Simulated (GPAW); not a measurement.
# A GW chain in GPAW: GaP (P6_3mc)

How does a plane-wave GW calculation on GaP (P6_3mc) run from the first input to the gap?

Calculated with GPAW 26.7.0; LDA and many-body steps on it, plane waves.

### Step 1. Set-up

The structure is hexagonal, space group P6_3mc (No. 186). The conventional cell has a = 3.842 Å, b = 3.842 Å, c = 6.333 Å, α = 90.00°, β = 90.00°, γ = 120.00°. Nearest to Ga lie 4 P at 2.36 to 2.37 Å. Nearest to P lie 4 Ga at 2.36 to 2.37 Å. Farther neighbours are not listed.

The cell and positions are those that the Materials Project relaxed with its own functionals (PBE, PBE+U or r2SCAN), kept fixed. This is not the form that GaP usually takes at ambient conditions.

### Step 2. Ground state

This step: GPAW 26.7.0; DFT, LDA, plane waves, PAW.

The ground-state density comes first.

The input, run.py:

```python
import json
import numpy as np
from gpaw.mpi import world
from ase import Atoms
from gpaw import GPAW, PW, FermiDirac

atoms = Atoms(['Ga', 'Ga', 'P', 'P'],
    cell=[[3.8417188846, 0.0000000000, 0.0000000000],
      [-1.9208594423, 3.3270261483, 0.0000000000],
      [0.0000000000, 0.0000000000, 6.3329327300]],
    scaled_positions=[[0.6666666667, 0.3333333333, 0.5000544900],
      [0.3333333333, 0.6666666667, 0.0000544900],
      [0.6666666667, 0.3333333333, 0.8739455100],
      [0.3333333333, 0.6666666667, 0.3739455100]],
    pbc=(True, True, True))
calc = GPAW(mode=PW(450),
    xc='LDA',
    kpts={'size': (6, 6, 4), 'gamma': True},
    occupations=FermiDirac(0.001),
    nbands=-8,
    convergence={'density': 1e-6, 'bands': -3},
    maxiter=100,
    txt='gs.txt')
atoms.calc = calc
res = {'energy': atoms.get_potential_energy()}
kpts = calc.get_ibz_k_points()
res['kpts'] = kpts
res['eigenvalues'] = [calc.get_eigenvalues(kpt=k) for k in range(len(kpts))]
res['n_electrons'] = calc.get_number_of_electrons()
calc.write('gs.gpw')

if world.rank == 0:
    with open('result.json', 'w') as f:
        json.dump(res, f, default=lambda x: x.tolist())
```

Started as:

```sh
> mpirun -n 4 gpaw python run.py
```

Numbers of over 12 decimals in the logs are rounded to 6 here.

The log of the run:

```text
__  _  _
 | _ |_)|_||  |
 |__||  | ||/\| - 26.7.0

Input parameters:
  mode=PW(ecut=450.000000),
  convergence={'density': 1e-06, 'bands': -3},
  kpts=MonkhorstPack(size=(6, 6, 4), gamma=True),
  maxiter=100,
  nbands=-8,
  occupations=Occupations(name='fermi-dirac', width=0.001, fixmagmom=False),
  xc=XC(name='LDA')
  [... matrices ...]
Diagonalizing LCAO Hamiltonian
Converting LCAO to pw mode

            P

            Ga
        P

        Ga

Atoms  # Å, Bohr magnetons
|   | symbol |         x |        y |        z |    initial magnetic moments |
| 0 |     Ga |  1.920859 | 1.109009 | 3.166811 | ( 0.0000,  0.0000,  0.0000) |
| 1 |     Ga | -0.000000 | 2.218017 | 0.000345 | ( 0.0000,  0.0000,  0.0000) |
| 2 |      P |  1.920859 | 1.109009 | 5.534638 | ( 0.0000,  0.0000,  0.0000) |
| 3 |      P | -0.000000 | 2.218017 | 2.368172 | ( 0.0000,  0.0000,  0.0000) |

Unit cell  # Å
| periodic |         x |        y |        z |  lengths |     angles |
|      yes |  3.841719 | 0.000000 | 0.000000 | 3.841719 |  90.000000 |
|      yes | -1.920859 | 3.327026 | 0.000000 | 3.841719 |  90.000000 |
|      yes |  0.000000 | 0.000000 | 6.332933 | 6.332933 | 120.000000 |

Number of symmetries: 6
Symmetry operations  # r_c * U_cc + t_c -> r_c
|   | kind |            matrix            |
| 0 |  σ   |  1, 1, 0,  0,-1, 0,  0, 0, 1 |
| 1 |  E   |  1, 0, 0,  0, 1, 0,  0, 0, 1 |
| 2 |  C3  |  0, 1, 0, -1,-1, 0,  0, 0, 1 |
| 3 |  σ   |  0,-1, 0, -1, 0, 0,  0, 0, 1 |
| 4 |  σ   | -1, 0, 0,  1, 1, 0,  0, 0, 1 |
| 5 |  C3  | -1,-1, 0,  1, 0, 0,  0, 0, 1 |

BZ-sampling:
  Number of BZ points: 144
  Number of IBZ points: 24

  Monkhorst-Pack size: [6, 6, 4]
  Monkhorst-Pack shift: [0.083333, 0.083333, 0.125]

K-points  # in reciprocal-cell coordinates
|     |                                coordinates |     weight |
|   0 | (  0.00000000,   0.00000000,   0.00000000) | 0.00694444 |
|   1 | (  0.00000000,   0.00000000,   0.25000000) | 0.01388889 |
|   2 | (  0.00000000,   0.00000000,   0.50000000) | 0.00694444 |
|   3 | (  0.16666667,   0.00000000,  -0.25000000) | 0.04166667 |
|   4 | (  0.16666667,   0.00000000,   0.00000000) | 0.04166667 |
|   5 | (  0.16666667,   0.00000000,   0.25000000) | 0.04166667 |
|   6 | (  0.16666667,   0.00000000,   0.50000000) | 0.04166667 |
|   7 | (  0.33333333,  -0.16666667,   0.00000000) | 0.04166667 |
|   8 | (  0.33333333,  -0.16666667,   0.25000000) | 0.08333333 |
|   9 | (  0.33333333,  -0.16666667,   0.50000000) | 0.04166667 |
| ... |                                            |            |
|  23 | (  0.50000000,   0.50000000,   0.50000000) | 0.02083333 |

Plane wave coefficients: 1786
Cutoff: 450.000000 eV

Spin-components: 1 (collinear spins)
Bands:           16
Projectors:      20
Spin-degeneracy: 2
Datatype:        complex128

  Storage: CPU
  Wave functions: 10_819_584 bytes (2_704_896 per core)
  Projectors: 15_553_152 bytes (3_888_288 per core)
  [... matrices ...]
Parallelization:
  kpt:    4
  domain: 1
  band:   1

Density:
  Valence electrons: 16.0
  Components: 1
  Grid points: [20 20 32]
  Charge: 0.0  # |e|

Potential:
  Grid points: [20 20 32]

species:
  Ga:
    name:    Gallium
    Z:       31.0
    valence: 3
    core:    28
    charge:  0.0  # [|e|]
    compensation charges:
      type: gauss
      rc: 0.37  # [Å]
      lmax: 2
    cutoffs:
      filter: 2.06  # [Å]
      core: 4.17  # [Å]
    projectors
    | kind |    occ | energy [eV] | rcut [Å] |
    |   4s |  2.000 |      -9.167 |    1.164 |
    |   4p |  1.000 |      -2.734 |    1.164 |
    |    s |        |      18.045 |    1.164 |
    |    p |        |      24.478 |    1.164 |
    |    d |        |       0.000 |    1.164 |

    Using partial waves for Ga as LCAO basis

  P:
    name:    Phosphorus
    Z:       15.0
    valence: 5
    core:    10
    charge:  0.0  # [|e|]
    compensation charges:
      type: gauss
      rc: 0.30  # [Å]
      lmax: 2
    cutoffs:
      filter: 1.69  # [Å]
      core: 1.81  # [Å]
    projectors
    | kind |    occ | energy [eV] | rcut [Å] |
    |   3s |  2.000 |     -14.015 |    0.953 |
    |   3p |  3.000 |      -5.596 |    0.953 |
    |    s |        |      13.197 |    0.953 |
    |    p |        |      21.615 |    0.953 |
    |    d |        |       0.000 |    0.953 |

    Using partial waves for P as LCAO basis

Reference energy: -124161.323821  # eV

eigensolver:
  PPCG
  Converge bands: -3
  niter=2

density mixing:
  MSR1-Mixer
  Pratt-step length: 0.05
  Maximum mixing coefficient: 0.75
  Old densities: 10
  SVD Regularization: 0.005
  Good broyden scale: 1.0
  Trust region scale: 1.0
  Backstep threshold: 4.0
  History deletion threshold: 6.0
  Fourier metric: weight=20.0, sigma=0.015

occupation numbers:
  Fermi-Dirac:
    width: 0.0010  # eV

poisson solver:
  ecut: 3600.000000  # eV

xc functional:
  name: None

Initialization done in: 0.888 s

convergence criteria:
- Maximum integral of absolute [dens]ity change: 1e-06 electrons / valence electron
- Maximum [total energy] change in last 3 cyles: 0.0005 eV / valence electron
- Maximum integral of absolute [eigenst]ate change: 4e-08 eV^2 / valence electron
maximum number of iterations: 100

SCF iterations
|iter     |     time |      energy | eigst |  dens |
|iter:   1|  |  -21.105004 | +0.73 |       |
|iter:   2|  |  -21.035852 | -1.03 | -0.84 |
|iter:   3|  |  -20.680537 | -1.47 | -0.88 |
|iter:   4|  |  -20.674034 | -2.81 | -1.53 |
|iter:   5|  |  -20.673980c| -3.96 | -2.11 |
|iter:   6|  |  -20.674033c| -5.12 | -2.72 |
|iter:   7|  |  -20.674033c| -6.05 | -3.85 |
|iter:   8|  |  -20.674033c| -7.08 | -4.44 |
|iter:   9|  |  -20.674033c| -7.87c| -5.28 |
|iter:  10|  |  -20.674033c| -8.56c| -6.01c|

Converged in 10 steps
SCF loop duration: 2.161 s (0.216 s/step)
Energy contributions relative to reference atoms: (reference = -124161.323821)
  [... matrices ...]
Energy contributions:
  Kinetic:          48.272991
  Coulomb:         -42.638906
  Zero:              0.026331
  External:          0.000000
  Xc:              -26.334448
  Entropy:          -0.000000
  Spinorbit:         0.000000
  ----------------------------
  Free energy:     -20.674033
  Extrapolated:    -20.674033

dipole moment: (-0.000027, -0.000047, -12.729335)  # |e|*Ang

Fermi level: 5.256
Eigenvalues  # (at kpt = [0.000, 0.000, 0.000])
| band index |      eig [eV] | occ [0-2] |
|          0 |        -7.788 |     2.000 |
|          1 |        -5.855 |     2.000 |
|          2 |        -1.984 |     2.000 |
|          3 |         3.566 |     2.000 |
|          4 |         3.566 |     2.000 |
|          5 |         4.630 |     2.000 |
|          6 |         4.820 |     2.000 |
|          7 |         4.820 |     2.000 |
|          8 |         6.064 |     0.000 |
|          9 |         6.516 |     0.000 |
|         10 |         8.402 |     0.000 |
|         11 |         8.402 |     0.000 |
|         12 |         8.781 |     0.000 |
|         13 |        10.295 |     0.000 |
|         14 |        10.295 |     0.000 |
|         15 |        12.948 |     0.000 |

Gap: 1.244 eV
Transition (v -> c):
  (s=0, k=0, n=7, [0.00, 0.00, 0.00]) -> (s=0, k=0, n=8, [0.00, 0.00, 0.00])
No difference between direct/indirect transitions
# Writing to gs.gpw (mode='')
  [... matrices ...]
```

It took 5 s on 4 MPI ranks of Arm Neoverse V1, shared host; peak memory 0.63 GiB; 19 s of CPU time.

Numbers from this step:

```
total energy               : -20.67 eV
gap                        : 1.244 eV
k of the valence top       : 0, 0, 0
k of the conduction bottom : 0, 0, 0
least direct gap           : 1.244 eV
```

The gap is direct, at Γ.

### Step 3. Bands along the symmetry lines

The cheap functional maps the bands first; the places of the edges decide which points the dearer methods must see.

The input, run.py:

```python
import json
import numpy as np
from gpaw.mpi import world
from gpaw import GPAW

path = [[0.000000, 0.000000, 0.000000],
    [0.062500, 0.000000, 0.000000],
    [0.125000, 0.000000, 0.000000],
    [0.187500, 0.000000, 0.000000],
    [0.250000, 0.000000, 0.000000],
    [0.312500, 0.000000, 0.000000],
    [0.375000, 0.000000, 0.000000],
    [0.437500, 0.000000, 0.000000],
    [0.500000, 0.000000, 0.000000],
    [0.479167, 0.041667, 0.000000],
    [0.458333, 0.083333, 0.000000],
    [0.437500, 0.125000, 0.000000],
    [0.416667, 0.166667, 0.000000],
    [0.395833, 0.208333, 0.000000],
    [0.375000, 0.250000, 0.000000],
    [0.354167, 0.291667, 0.000000],
    [0.333333, 0.333333, 0.000000],
    [0.291667, 0.291667, 0.000000],
    [0.250000, 0.250000, 0.000000],
    [0.208333, 0.208333, 0.000000],
    [0.166667, 0.166667, 0.000000],
    [0.125000, 0.125000, 0.000000],
    [0.083333, 0.083333, 0.000000],
    [0.041667, 0.041667, 0.000000],
    [0.000000, 0.000000, 0.000000],
    [0.000000, 0.000000, 0.062500],
    [0.000000, 0.000000, 0.125000],
    [0.000000, 0.000000, 0.187500],
    [0.000000, 0.000000, 0.250000],
    [0.000000, 0.000000, 0.312500],
    [0.000000, 0.000000, 0.375000],
    [0.000000, 0.000000, 0.437500],
    [0.000000, 0.000000, 0.500000],
    [0.062500, 0.000000, 0.500000],
    [0.125000, 0.000000, 0.500000],
    [0.187500, 0.000000, 0.500000],
    [0.250000, 0.000000, 0.500000],
    [0.312500, 0.000000, 0.500000],
    [0.375000, 0.000000, 0.500000],
    [0.437500, 0.000000, 0.500000],
    [0.500000, 0.000000, 0.500000],
    [0.479167, 0.041667, 0.500000],
    [0.458333, 0.083333, 0.500000],
    [0.437500, 0.125000, 0.500000],
    [0.416667, 0.166667, 0.500000],
    [0.395833, 0.208333, 0.500000],
    [0.375000, 0.250000, 0.500000],
    [0.354167, 0.291667, 0.500000],
    [0.333333, 0.333333, 0.500000],
    [0.291667, 0.291667, 0.500000],
    [0.250000, 0.250000, 0.500000],
    [0.208333, 0.208333, 0.500000],
    [0.166667, 0.166667, 0.500000],
    [0.125000, 0.125000, 0.500000],
    [0.083333, 0.083333, 0.500000],
    [0.041667, 0.041667, 0.500000],
    [0.000000, 0.000000, 0.500000],
    [0.500000, 0.000000, 0.500000],
    [0.500000, 0.000000, 0.437500],
    [0.500000, 0.000000, 0.375000],
    [0.500000, 0.000000, 0.312500],
    [0.500000, 0.000000, 0.250000],
    [0.500000, 0.000000, 0.187500],
    [0.500000, 0.000000, 0.125000],
    [0.500000, 0.000000, 0.062500],
    [0.500000, 0.000000, 0.000000],
    [0.333333, 0.333333, 0.500000],
    [0.333333, 0.333333, 0.437500],
    [0.333333, 0.333333, 0.375000],
    [0.333333, 0.333333, 0.312500],
    [0.333333, 0.333333, 0.250000],
    [0.333333, 0.333333, 0.187500],
    [0.333333, 0.333333, 0.125000],
    [0.333333, 0.333333, 0.062500],
    [0.333333, 0.333333, 0.000000]]
calc = GPAW('gs.gpw').fixed_density(kpts=path,
    symmetry='off',
    nbands=18,
    convergence={'bands': 14},
    txt='bands.txt')
res = {}
kpts = calc.get_ibz_k_points()
res['kpts'] = kpts
res['eigenvalues'] = [calc.get_eigenvalues(kpt=k) for k in range(len(kpts))]
res['n_electrons'] = calc.get_number_of_electrons()

if world.rank == 0:
    with open('result.json', 'w') as f:
        json.dump(res, f, default=lambda x: x.tolist())
```

Started as:

```sh
> mpirun -n 4 gpaw python run.py
```

The log of the run:

```text
Diagonalizing LCAO Hamiltonian
Converting LCAO to pw mode
convergence criteria:
- Maximum integral of absolute [eigenst]ate change: 4e-08 eV^2 / valence electron
maximum number of iterations: 100

SCF iterations
|iter     |     time |      energy | eigst |  dens |
|iter:   1|  |             | +0.82 |       |
|iter:   2|  |             | -0.78 |       |
|iter:   3|  |             | -2.12 |       |
[...]
|iter:   7|  |             | -5.91 |       |
|iter:   8|  |             | -6.86 |       |
|iter:   9|  |             | -7.72c|       |
SCF steps: 9
  __  _  _
 | _ |_)|_||  |
 |__||  | ||/\| - 26.7.0

Input parameters:
  mode=PW(ecut=450.000000),
  convergence={'bands': 14},
  gpts=array([20, 20, 32]),
  kpts=KPoints(kpts=array([[0.      , 0.      , 0.      ],
         [0.0625  , 0.      , 0.      ],
         [0.125   , 0.      , 0.      ],
         [0.1875  , 0.      , 0.      ],
[...]
[0.479167, 0.041667, 0.      ],
         [0.458333, 0.083333, 0.      ],
[...]
[0.416667, 0.166667, 0.      ],
[...]
[0.5     , 0.      , 0.0625  ],
         [0.5     , 0.      , 0.      ],
[...]
[0.333333, 0.333333, 0.125   ],
         [0.333333, 0.333333, 0.0625  ],
         [0.333333, 0.333333, 0.      ]])),
  maxiter=100,
  nbands=18,
  occupations=Occupations(name='fermi-dirac', width=0.001, fixmagmom=False),
  parallel={},
  symmetry=Symmetry(point_group=False, time_reversal=False),
  xc=XC(name='LDA')
  [... matrices ...]
timing:  # [seconds]
  Total: 0.030  # ━━━━━━━━━━━━━━━━━━━━━━━━━━━━━━━━━━━━━━━━━━━━━━━━━━━━━━━━━━━
```

Wall time 8.6 s (4 MPI ranks); peak memory 0.71 GiB.

This step gave:

- gap: 1.244 eV
- k of the valence top: 0, 0, 0
- k of the conduction bottom: 0, 0, 0
- least direct gap: 1.244 eV

The gap is 1.244 eV, as in the run before at this level.

Electronic bands along the path, in eV, zero at the top of the highest filled band; v1 is the highest filled band, c1 the lowest empty one:

```
    point     v4     v3     v2     v1    c1    c2    c3    c4
        Γ  -1.25  -0.19   0.00   0.00  1.24  1.70  3.58  3.58
  halfway  -3.21  -2.15  -1.07  -0.68  1.90  2.96  4.23  4.54
        M  -4.24  -2.76  -2.53  -1.22  1.39  2.78  3.71  4.57
  halfway  -4.28  -3.50  -2.64  -2.21  2.68  3.09  4.08  5.36
        K  -4.74  -3.17  -3.17  -2.92  2.07  4.94  4.94  6.69
  halfway  -3.71  -2.87  -1.31  -1.22  3.18  3.23  3.94  4.13
        Γ  -1.25  -0.19   0.00   0.00  1.24  1.70  3.58  3.58
  halfway  -1.11  -1.11  -0.23  -0.23  1.45  2.59  3.80  3.80
        A  -0.71  -0.71  -0.71  -0.71  2.03  2.03  4.36  4.36
  halfway  -2.49  -2.49  -1.54  -1.54  2.34  2.34  4.34  4.34
        L  -2.20  -2.20  -2.12  -2.12  1.56  1.56  2.94  2.94
  halfway  -3.31  -3.31  -1.88  -1.88  2.20  2.20  4.02  4.02
        H  -4.02  -4.02  -1.75  -1.75  2.38  2.38  4.70  4.70
  halfway  -2.42  -2.42  -2.21  -2.21  3.10  3.10  4.31  4.31
        A  -0.71  -0.71  -0.71  -0.71  2.03  2.03  4.36  4.36
jump to L  -2.20  -2.20  -2.12  -2.12  1.56  1.56  2.94  2.94
  halfway  -3.53  -2.59  -2.01  -1.53  1.57  1.67  3.69  4.32
        M  -4.24  -2.76  -2.53  -1.22  1.39  2.78  3.71  4.57
jump to H  -4.02  -4.02  -1.75  -1.75  2.38  2.38  4.70  4.70
  halfway  -4.55  -3.31  -2.50  -2.50  2.86  3.56  3.56  6.28
        K  -4.74  -3.17  -3.17  -2.92  2.07  4.94  4.94  6.69
```

### Step 4. Empty states on the mesh, 3×3×2 mesh, 193 bands

The sums over transitions need many empty states on a uniform mesh; this step solves for them.

The input, run.py:

```python
import json
import numpy as np
from gpaw.mpi import world
from gpaw import GPAW

calc = GPAW('gs.gpw').fixed_density(kpts={'size': (3, 3, 2), 'gamma': True},
    parallel={'domain': 1, 'band': 1},
    txt='nscf.txt')
calc.diagonalize_full_hamiltonian(nbands=193)
calc.write('full.gpw', mode='all')
res = {}
kpts = calc.get_ibz_k_points()
res['kpts'] = kpts
res['eigenvalues'] = [calc.get_eigenvalues(kpt=k) for k in range(len(kpts))]
res['n_electrons'] = calc.get_number_of_electrons()

if world.rank == 0:
    with open('result.json', 'w') as f:
        json.dump(res, f, default=lambda x: x.tolist())
```

Started as:

```sh
> mpirun -n 4 gpaw python run.py
```

The log of the run:

```text
Diagonalizing LCAO Hamiltonian
Converting LCAO to pw mode
convergence criteria:
- Maximum integral of absolute [eigenst]ate change: 4e-08 eV^2 / valence electron
maximum number of iterations: 100

SCF iterations
|iter     |     time |      energy | eigst |  dens |
|iter:   1|  |             | +0.70 |       |
|iter:   2|  |             | -0.88 |       |
|iter:   3|  |             | -1.90 |       |
[...]
|iter:   8|  |             | -6.28 |       |
|iter:   9|  |             | -7.11 |       |
|iter:  10|  |             | -7.79c|       |
SCF steps: 10
  __  _  _
 | _ |_)|_||  |
 |__||  | ||/\| - 26.7.0

Input parameters:
  mode=PW(ecut=450.000000),
  convergence={'density': 1e-06, 'bands': -3},
  gpts=array([20, 20, 32]),
  kpts=MonkhorstPack(size=(3, 3, 2), gamma=True),
  maxiter=100,
  nbands=16,
  occupations=Occupations(name='fermi-dirac', width=0.001, fixmagmom=False),
  parallel={'domain': 1, 'band': 1},
  xc=XC(name='LDA')
Matrix size: 1761x1761
# Writing to full.gpw (mode='all')
  [... matrices ...]

timing:  # [seconds]
  Total: 10.793  # ━━━━━━━━━━━━━━━━━━━━━━━━━━━━━━━━━━━━━━━━━━━━━━━━━━━━━━━━━━
```

The job ended after 14 s (4 MPI ranks; peak memory 1.4 GiB; 56 s of CPU time).

Numbers from this step:

- gap: 1.244 eV
- k of the valence top: 0, 0, 0
- k of the conduction bottom: 0, 0, 0
- least direct gap: 1.244 eV
- k points computed: 6
- lowest point of the top converged band, above the valence top: 89.3293 eV

On this mesh the gap is 1.244 eV.

(Continued in part 2 of 2.)

[Paths, hosts, dates, memory and timing lines, banners, echoed tables and standing remarks are left out of the program output.]

[Logs are printed without paths, hosts, clocks, repeated set-up lines and the standing remarks that a program may print on its own settings, such as how far it seeks lower states.]

[Runs of the session that timed out or met a known fault of the program may be left out.]

[Hosts, paths, dates, database ids (printed as entryN), source tags and the programs' standing remarks are cut or masked in the printed files.]
